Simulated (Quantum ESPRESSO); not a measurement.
# CaSe (Fm-3m): functionals and potentials for phonons

Wanted: the same phonon run on CaSe (Fm-3m) at several levels.

Method: DFT LDA, scalar-relativistic, plane waves, GBRV ultrasoft pseudopotentials, in Quantum ESPRESSO 7.5.

The database entry behind the starting cell differs from later determinations by our own check (0.1 to 0.3 % short, probably kX units), so it need not match the best structure at ambient conditions.

## 1. Starting point

The structure is cubic, space group Fm-3m (No. 225). Conventional cell: a = 5.912 Å, b = 5.912 Å, c = 5.912 Å, α = 90.00°, β = 90.00°, γ = 90.00°. Nearest to Ca lie 6 Se at 2.96 Å. Nearest to Se lie 6 Ca at 2.96 Å. Farther neighbours and most contacts between anions are not listed.

## 2. A probe with smearing

Before anything dear is run, a loose run with smearing shows whether this is a metal and how far the cell is from rest.

File probe.in:

```
&control
   calculation = 'scf'
   prefix = 'x'
   outdir = './tmp'
   pseudo_dir = './pseudo'
   tprnfor = .true.
   tstress = .true.
   verbosity = 'high'
/
&system
   ibrav = 0
   nat = 2
   ntyp = 2
   ecutwfc = 40.0
   ecutrho = 240.0
   occupations = 'smearing'
   smearing = 'gaussian'
   degauss = 0.01
/
&electrons
   conv_thr = 1.0d-07
   mixing_beta = 0.7
   electron_maxstep = 100
/
ATOMIC_SPECIES
 Ca     40.0780  Ca.upf
 Se     78.9710  Se.upf
CELL_PARAMETERS angstrom
     0.000000000    2.956000000    2.956000000
     2.956000000    0.000000000    2.956000000
     2.956000000    2.956000000    0.000000000
ATOMIC_POSITIONS crystal
 Ca     0.000000000   0.000000000   0.000000000
 Se     0.500000000   0.500000000   0.500000000
K_POINTS automatic
 6 6 6 0 0 0
```

On the command line:

```bash
$ OMP_NUM_THREADS=1 mpirun -n 4 pw.x -nk 4 -in probe.in > probe.out
```

The log of the run:

```text
[banners, grids, parts of the stress and lines that vanish by symmetry left out]
Program PWSCF v.7.5
     Message from routine setup:
     using ibrav=0 with symmetry is DISCOURAGED, use correct ibrav instead
[...]
kinetic-energy cutoff     =      40.0000  Ry
     charge density cutoff     =     240.0000  Ry
     scf convergence threshold =      1.0E-07
[...]
Exchange-correlation= SLA  PZ   NOGX NOGC
                           (   1   1   0   0   0   0   0)
[...]
48 Sym. Ops., with inversion, found
[...]
(     0          1          0      )
                  (     0          0          1      )
[...]
( -0.0000000  1.0000000  0.0000000 )
                  ( -0.0000000  0.0000000  1.0000000 )
[...]
(     1          0         -1      )
                  (     0          0         -1      )
[...]
(  0.0000000 -1.0000000 -0.0000000 )
[...]
(    -1          1          0      )
                  (     0          1         -1      )
[...]
( -1.0000000  0.0000000 -0.0000000 )
                  ( -0.0000000  1.0000000 -0.0000000 )
[...]
number of k points=    16  Gaussian smearing, width (Ry)=  0.0100
[...]
End of self-consistent calculation
[...]
the Fermi energy is     7.0712 ev
!    total energy              =    -118.40402745 Ry
[...]
convergence has been achieved in   6 iterations
[...]
atom    1 type  1   force =     0.00000000    0.00000000   -0.00000000
     atom    2 type  2   force =    -0.00000000   -0.00000000    0.00000000
[...]
Total force =     0.000000     Total SCF correction =     0.000000
[...]
total   stress  (Ry/bohr**3)                   (kbar)     P=      -31.21
[...]
XML data file, charge density, pseudopotentials, collected wavefunctions

   JOB DONE.
```

The job ended after 3.7 s (4 MPI ranks of Intel Xeon at 2.70GHz, shared host).

Read from the output:

* volume per atom: 25.83 Å³
* pressure: -3.121 GPa
* gap on the k-mesh: 1.866 eV

A gap of 1.9 eV opens on this mesh, so the crystal is taken as an insulator; the start stands at -3.1 GPa.

## 3. Relaxing the cell and atoms

The relaxation runs at a cutoff a fifth above that of the response, since stress converges more slowly with the basis than frequencies do. Forces and stress are brought to rest with tight thresholds.

File relax.in:

```
&control
   calculation = 'vc-relax'
   prefix = 'x'
   outdir = './tmp'
   pseudo_dir = './pseudo'
   tprnfor = .true.
   tstress = .true.
   forc_conv_thr = 2.0d-05
   etot_conv_thr = 1.0d-07
   nstep = 40
/
&system
   ibrav = 0
   nat = 2
   ntyp = 2
   ecutwfc = 48
   ecutrho = 288.0
   occupations = 'fixed'
   nbnd = 10
/
&electrons
   conv_thr = 1.0d-11
   mixing_beta = 0.7
   electron_maxstep = 100
/
&ions
/
&cell
   press_conv_thr = 0.2
/
ATOMIC_SPECIES
 Ca     40.0780  Ca.upf
 Se     78.9710  Se.upf
CELL_PARAMETERS angstrom
     0.000000000    2.956000000    2.956000000
     2.956000000    0.000000000    2.956000000
     2.956000000    2.956000000    0.000000000
ATOMIC_POSITIONS crystal
 Ca     0.000000000   0.000000000   0.000000000
 Se     0.500000000   0.500000000   0.500000000
K_POINTS automatic
 8 8 8 0 0 0
```

On the command line:

```bash
$ OMP_NUM_THREADS=1 mpirun -n 4 pw.x -nk 4 -in relax.in > relax.out
```

The log of the run:

```text
[banners, grids, parts of the stress and lines that vanish by symmetry left out]
[banner, memory and clock lines left out]
Program PWSCF v.7.5

[...]
kinetic-energy cutoff     =      48.0000  Ry
     charge density cutoff     =     288.0000  Ry
     scf convergence threshold =      1.0E-11
[...]
energy convergence thresh.=      1.0E-07
     force convergence thresh. =      2.0E-05
     press convergence thresh. =      2.0E-01
     Exchange-correlation= SLA  PZ   NOGX NOGC
                           (   1   1   0   0   0   0   0)
[...]
48 Sym. Ops., with inversion, found
[...]
number of k points=    29
[...]
End of self-consistent calculation
[...]
highest occupied, lowest unoccupied level (ev):     5.7685    7.6367
!    total energy              =    -118.40423632 Ry
[...]
convergence has been achieved in  10 iterations
[...]
atom    1 type  1   force =    -0.00000000   -0.00000000    0.00000000
     atom    2 type  2   force =     0.00000000    0.00000000   -0.00000000
     Total force =     0.000000     Total SCF correction =     0.000000
[...]
total   stress  (Ry/bohr**3)                   (kbar)     P=      -31.20
[...]
number of bfgs steps    =   0
[...]
CELL_PARAMETERS (angstrom)
[...]
ATOMIC_POSITIONS (crystal)
Ca               0.0000000000        0.0000000000       -0.0000000000
Se               0.5000000000        0.5000000000        0.5000000000
[...]
New effective cutoffs (rho, wfc):  290.27   48.49
[...]
End of self-consistent calculation
[...]
highest occupied, lowest unoccupied level (ev):     5.9375    7.7664
!    total energy              =    -118.40526577 Ry
[...]
convergence has been achieved in   8 iterations
[...]
atom    1 type  1   force =    -0.00000000    0.00000000   -0.00000000
     atom    2 type  2   force =     0.00000000   -0.00000000    0.00000000
     Total force =     0.000000     Total SCF correction =     0.000000
[...]
total   stress  (Ry/bohr**3)                   (kbar)     P=      -23.91
[...]
number of bfgs steps    =   1
[...]
CELL_PARAMETERS (angstrom)
[...]
ATOMIC_POSITIONS (crystal)
Ca              -0.0000000000       -0.0000000000        0.0000000000
Se               0.5000000000        0.5000000000        0.5000000000
[...]
New effective cutoffs (rho, wfc):  294.96   49.28
[...]
End of self-consistent calculation
[...]
highest occupied, lowest unoccupied level (ev):     6.1987    7.9648
!    total energy              =    -118.40625429 Ry
[...]
convergence has been achieved in   9 iterations
[...]
atom    1 type  1   force =    -0.00000000    0.00000000   -0.00000000
     atom    2 type  2   force =     0.00000000   -0.00000000    0.00000000
     Total force =     0.000000     Total SCF correction =     0.000000
[...]
total   stress  (Ry/bohr**3)                   (kbar)     P=      -11.90
[...]
number of bfgs steps    =   2
[...]
CELL_PARAMETERS (angstrom)
[...]
ATOMIC_POSITIONS (crystal)
[...]
New effective cutoffs (rho, wfc):  299.58   50.05
[...]
End of self-consistent calculation
[...]
highest occupied, lowest unoccupied level (ev):     6.4581    8.1598
!    total energy              =    -118.40654626 Ry
[...]
convergence has been achieved in  10 iterations
[...]
atom    1 type  1   force =     0.00000000   -0.00000000   -0.00000000
     atom    2 type  2   force =     0.00000000    0.00000000    0.00000000
     Total force =     0.000000     Total SCF correction =     0.000000
[...]
total   stress  (Ry/bohr**3)                   (kbar)     P=        0.95
[...]
number of bfgs steps    =   3
[...]
CELL_PARAMETERS (angstrom)
[...]
ATOMIC_POSITIONS (crystal)
[...]
New effective cutoffs (rho, wfc):  299.24   49.99
[...]
End of self-consistent calculation
[...]
highest occupied, lowest unoccupied level (ev):     6.4389    8.1454
!    total energy              =    -118.40654800 Ry
[...]
convergence has been achieved in   9 iterations
[...]
atom    1 type  1   force =    -0.00000000   -0.00000000    0.00000000
     atom    2 type  2   force =     0.00000000    0.00000000    0.00000000
     Total force =     0.000000     Total SCF correction =     0.000000
[...]
total   stress  (Ry/bohr**3)                   (kbar)     P=       -0.03
[...]
number of bfgs steps    =   4
[...]
small trust_radius: resetting bfgs history
[...]
CELL_PARAMETERS (angstrom)
[...]
ATOMIC_POSITIONS (crystal)
[...]
New effective cutoffs (rho, wfc):  299.24   49.99
[...]
End of self-consistent calculation
[...]
highest occupied, lowest unoccupied level (ev):     6.4391    8.1455
!    total energy              =    -118.40654800 Ry
[...]
convergence has been achieved in   3 iterations
[...]
atom    1 type  1   force =     0.00000000    0.00000000   -0.00000000
     atom    2 type  2   force =     0.00000000   -0.00000000   -0.00000000
     Total force =     0.000000     Total SCF correction =     0.000000
[...]
total   stress  (Ry/bohr**3)                   (kbar)     P=       -0.02
[...]
bfgs converged in   6 scf cycles and   5 bfgs steps
[...]
End of BFGS Geometry Optimization
     Final enthalpy           =    -118.4065479967 Ry
     File ./tmp/x.bfgs deleted, as requested
[...]
CELL_PARAMETERS (angstrom)
[...]
ATOMIC_POSITIONS (crystal)
Ca              -0.0000000000       -0.0000000000        0.0000000000
Se               0.5000000000        0.5000000000        0.5000000000
[...]
Final scf calculation at the relaxed structure.
[...]
kinetic-energy cutoff     =      48.0000  Ry
     charge density cutoff     =     288.0000  Ry
     scf convergence threshold =      1.0E-13
[...]
press convergence thresh. =      2.0E-01
     Exchange-correlation= SLA  PZ   NOGX NOGC
                           (   1   1   0   0   0   0   0)
[...]
48 Sym. Ops., with inversion, found
[...]
number of k points=    29
[...]
c_bands:  1 eigenvalues not converged
     c_bands:  1 eigenvalues not converged
[...]
End of self-consistent calculation
[...]
highest occupied, lowest unoccupied level (ev):     6.4391    8.1456
!    total energy              =    -118.40652912 Ry
[...]
convergence has been achieved in  12 iterations
[...]
atom    1 type  1   force =     0.00000000    0.00000000   -0.00000000
     atom    2 type  2   force =    -0.00000000   -0.00000000    0.00000000
     Total force =     0.000000     Total SCF correction =     0.000000
[...]
total   stress  (Ry/bohr**3)                   (kbar)     P=       -0.05
[...]
XML data file, charge density, pseudopotentials, collected wavefunctions
```

Run time: 27 s. Hardware: 4 MPI ranks.

The steps of the relaxation:

```
step  energy less that of the first step (eV)  largest force (eV/Å)  pressure (GPa)  volume (Å³)
   1                                   0.0000                0.0000           -3.12        51.66
   2                                  -0.0140                0.0000           -2.39        50.84
   3                                  -0.0275                0.0000           -1.19        49.63
   4                                  -0.0314                0.0000            0.10        48.49
   5                                  -0.0315                0.0000            0.00        48.57
   6                                  -0.0315                0.0000            0.00        48.57
   7                                  -0.0312                0.0000           -0.01        48.57
```

| conventional cell, symmetrised | before | after | change |
| --- | --- | --- | --- |
| a (Å) | 5.912 | 5.792 | -2.0 % |
| b (Å) | 5.912 | 5.792 | -2.0 % |
| c (Å) | 5.912 | 5.792 | -2.0 % |
| volume (Å³/atom) | 25.83 | 24.29 | -6.0 % |

The relaxed structure:

```cif
data_structure
_symmetry_space_group_name_H-M 'P 1'
_symmetry_Int_Tables_number 1
_cell_length_a 4.0954
_cell_length_b 4.0954
_cell_length_c 4.0954
_cell_angle_alpha 60.000
_cell_angle_beta 60.000
_cell_angle_gamma 60.000
_cell_volume 48.57
loop_
_atom_site_label
_atom_site_type_symbol
_atom_site_fract_x
_atom_site_fract_y
_atom_site_fract_z
_atom_site_occupancy
Ca1 Ca 0.00000 0.00000 0.00000 1
Se2 Se 0.50000 0.50000 0.50000 1
```

The last row of the table of steps is pw.x's closing run on a basis chosen anew for the final cell, so its energy can jump.

Read from the output:

```yaml
volume_per_atom: 24.29 Å³
pressure: -0.005 GPa
gap_on_the_k_mesh: 1.707 eV
```

The volume changes by -6.0 % from the cell with which this run began.

## 4. Self-consistent run for the response

Perturbation theory inherits every error of the wavefunctions, so the threshold is set near the limit of the arithmetic. With a gap, occupations are fixed, which also allows the response to an electric field.

File scf.in:

```
&control
   calculation = 'scf'
   prefix = 'x'
   outdir = './tmp'
   pseudo_dir = './pseudo'
   tprnfor = .true.
   tstress = .true.
/
&system
   ibrav = 0
   nat = 2
   ntyp = 2
   ecutwfc = 40.0
   ecutrho = 240.0
   occupations = 'fixed'
   nbnd = 10
/
&electrons
   conv_thr = 1.0d-12
   mixing_beta = 0.7
   electron_maxstep = 100
/
ATOMIC_SPECIES
 Ca     40.0780  Ca.upf
 Se     78.9710  Se.upf
CELL_PARAMETERS angstrom
     0.000000000    2.895880319    2.895880319
     2.895880319    0.000000000    2.895880319
     2.895880319    2.895880319    0.000000000
ATOMIC_POSITIONS crystal
 Ca     0.000000000   0.000000000   0.000000000
 Se     0.500000000   0.500000000   0.500000000
K_POINTS automatic
 8 8 8 0 0 0
```

On the command line:

```bash
$ OMP_NUM_THREADS=1 mpirun -n 4 pw.x -nk 4 -in scf.in > scf.out
```

The log of the run:

```text
[banners, grids, parts of the stress and lines that vanish by symmetry left out]
[banner, memory and clock lines left out]
Program PWSCF v.7.5

[...]
kinetic-energy cutoff     =      40.0000  Ry
     charge density cutoff     =     240.0000  Ry
     scf convergence threshold =      1.0E-12
[...]
Exchange-correlation= SLA  PZ   NOGX NOGC
                           (   1   1   0   0   0   0   0)
[...]
48 Sym. Ops., with inversion, found
[...]
number of k points=    29
[...]
End of self-consistent calculation
[...]
highest occupied, lowest unoccupied level (ev):     6.4392    8.1456
!    total energy              =    -118.40639134 Ry
[...]
convergence has been achieved in  12 iterations
[...]
atom    1 type  1   force =    -0.00000000   -0.00000000    0.00000000
     atom    2 type  2   force =    -0.00000000    0.00000000    0.00000000
     Total force =     0.000000     Total SCF correction =     0.000000
[...]
total   stress  (Ry/bohr**3)                   (kbar)     P=       -0.19
[...]
XML data file, charge density, pseudopotentials, collected wavefunctions
```

It took 5.2 s on 4 MPI ranks; 20 s of CPU time.

Numbers from this step:

| Quantity | Value |
| --- | --- |
| pressure | -0.019 GPa |
| gap on the k-mesh | 1.706 eV |

The cell stands at -0.019 GPa, close enough for phonons.

(Continued in part 2 of 4.)

[Host names and launcher messages were left out of these logs when they were recorded.]

[Logs are printed without paths, hosts, clocks, repeated set-up lines and the standing remarks that a program may print on its own settings, such as how far it seeks lower states.]

[Hosts, paths, dates, database ids (printed as entryN), source tags and the programs' standing remarks are cut or masked in the printed files.]
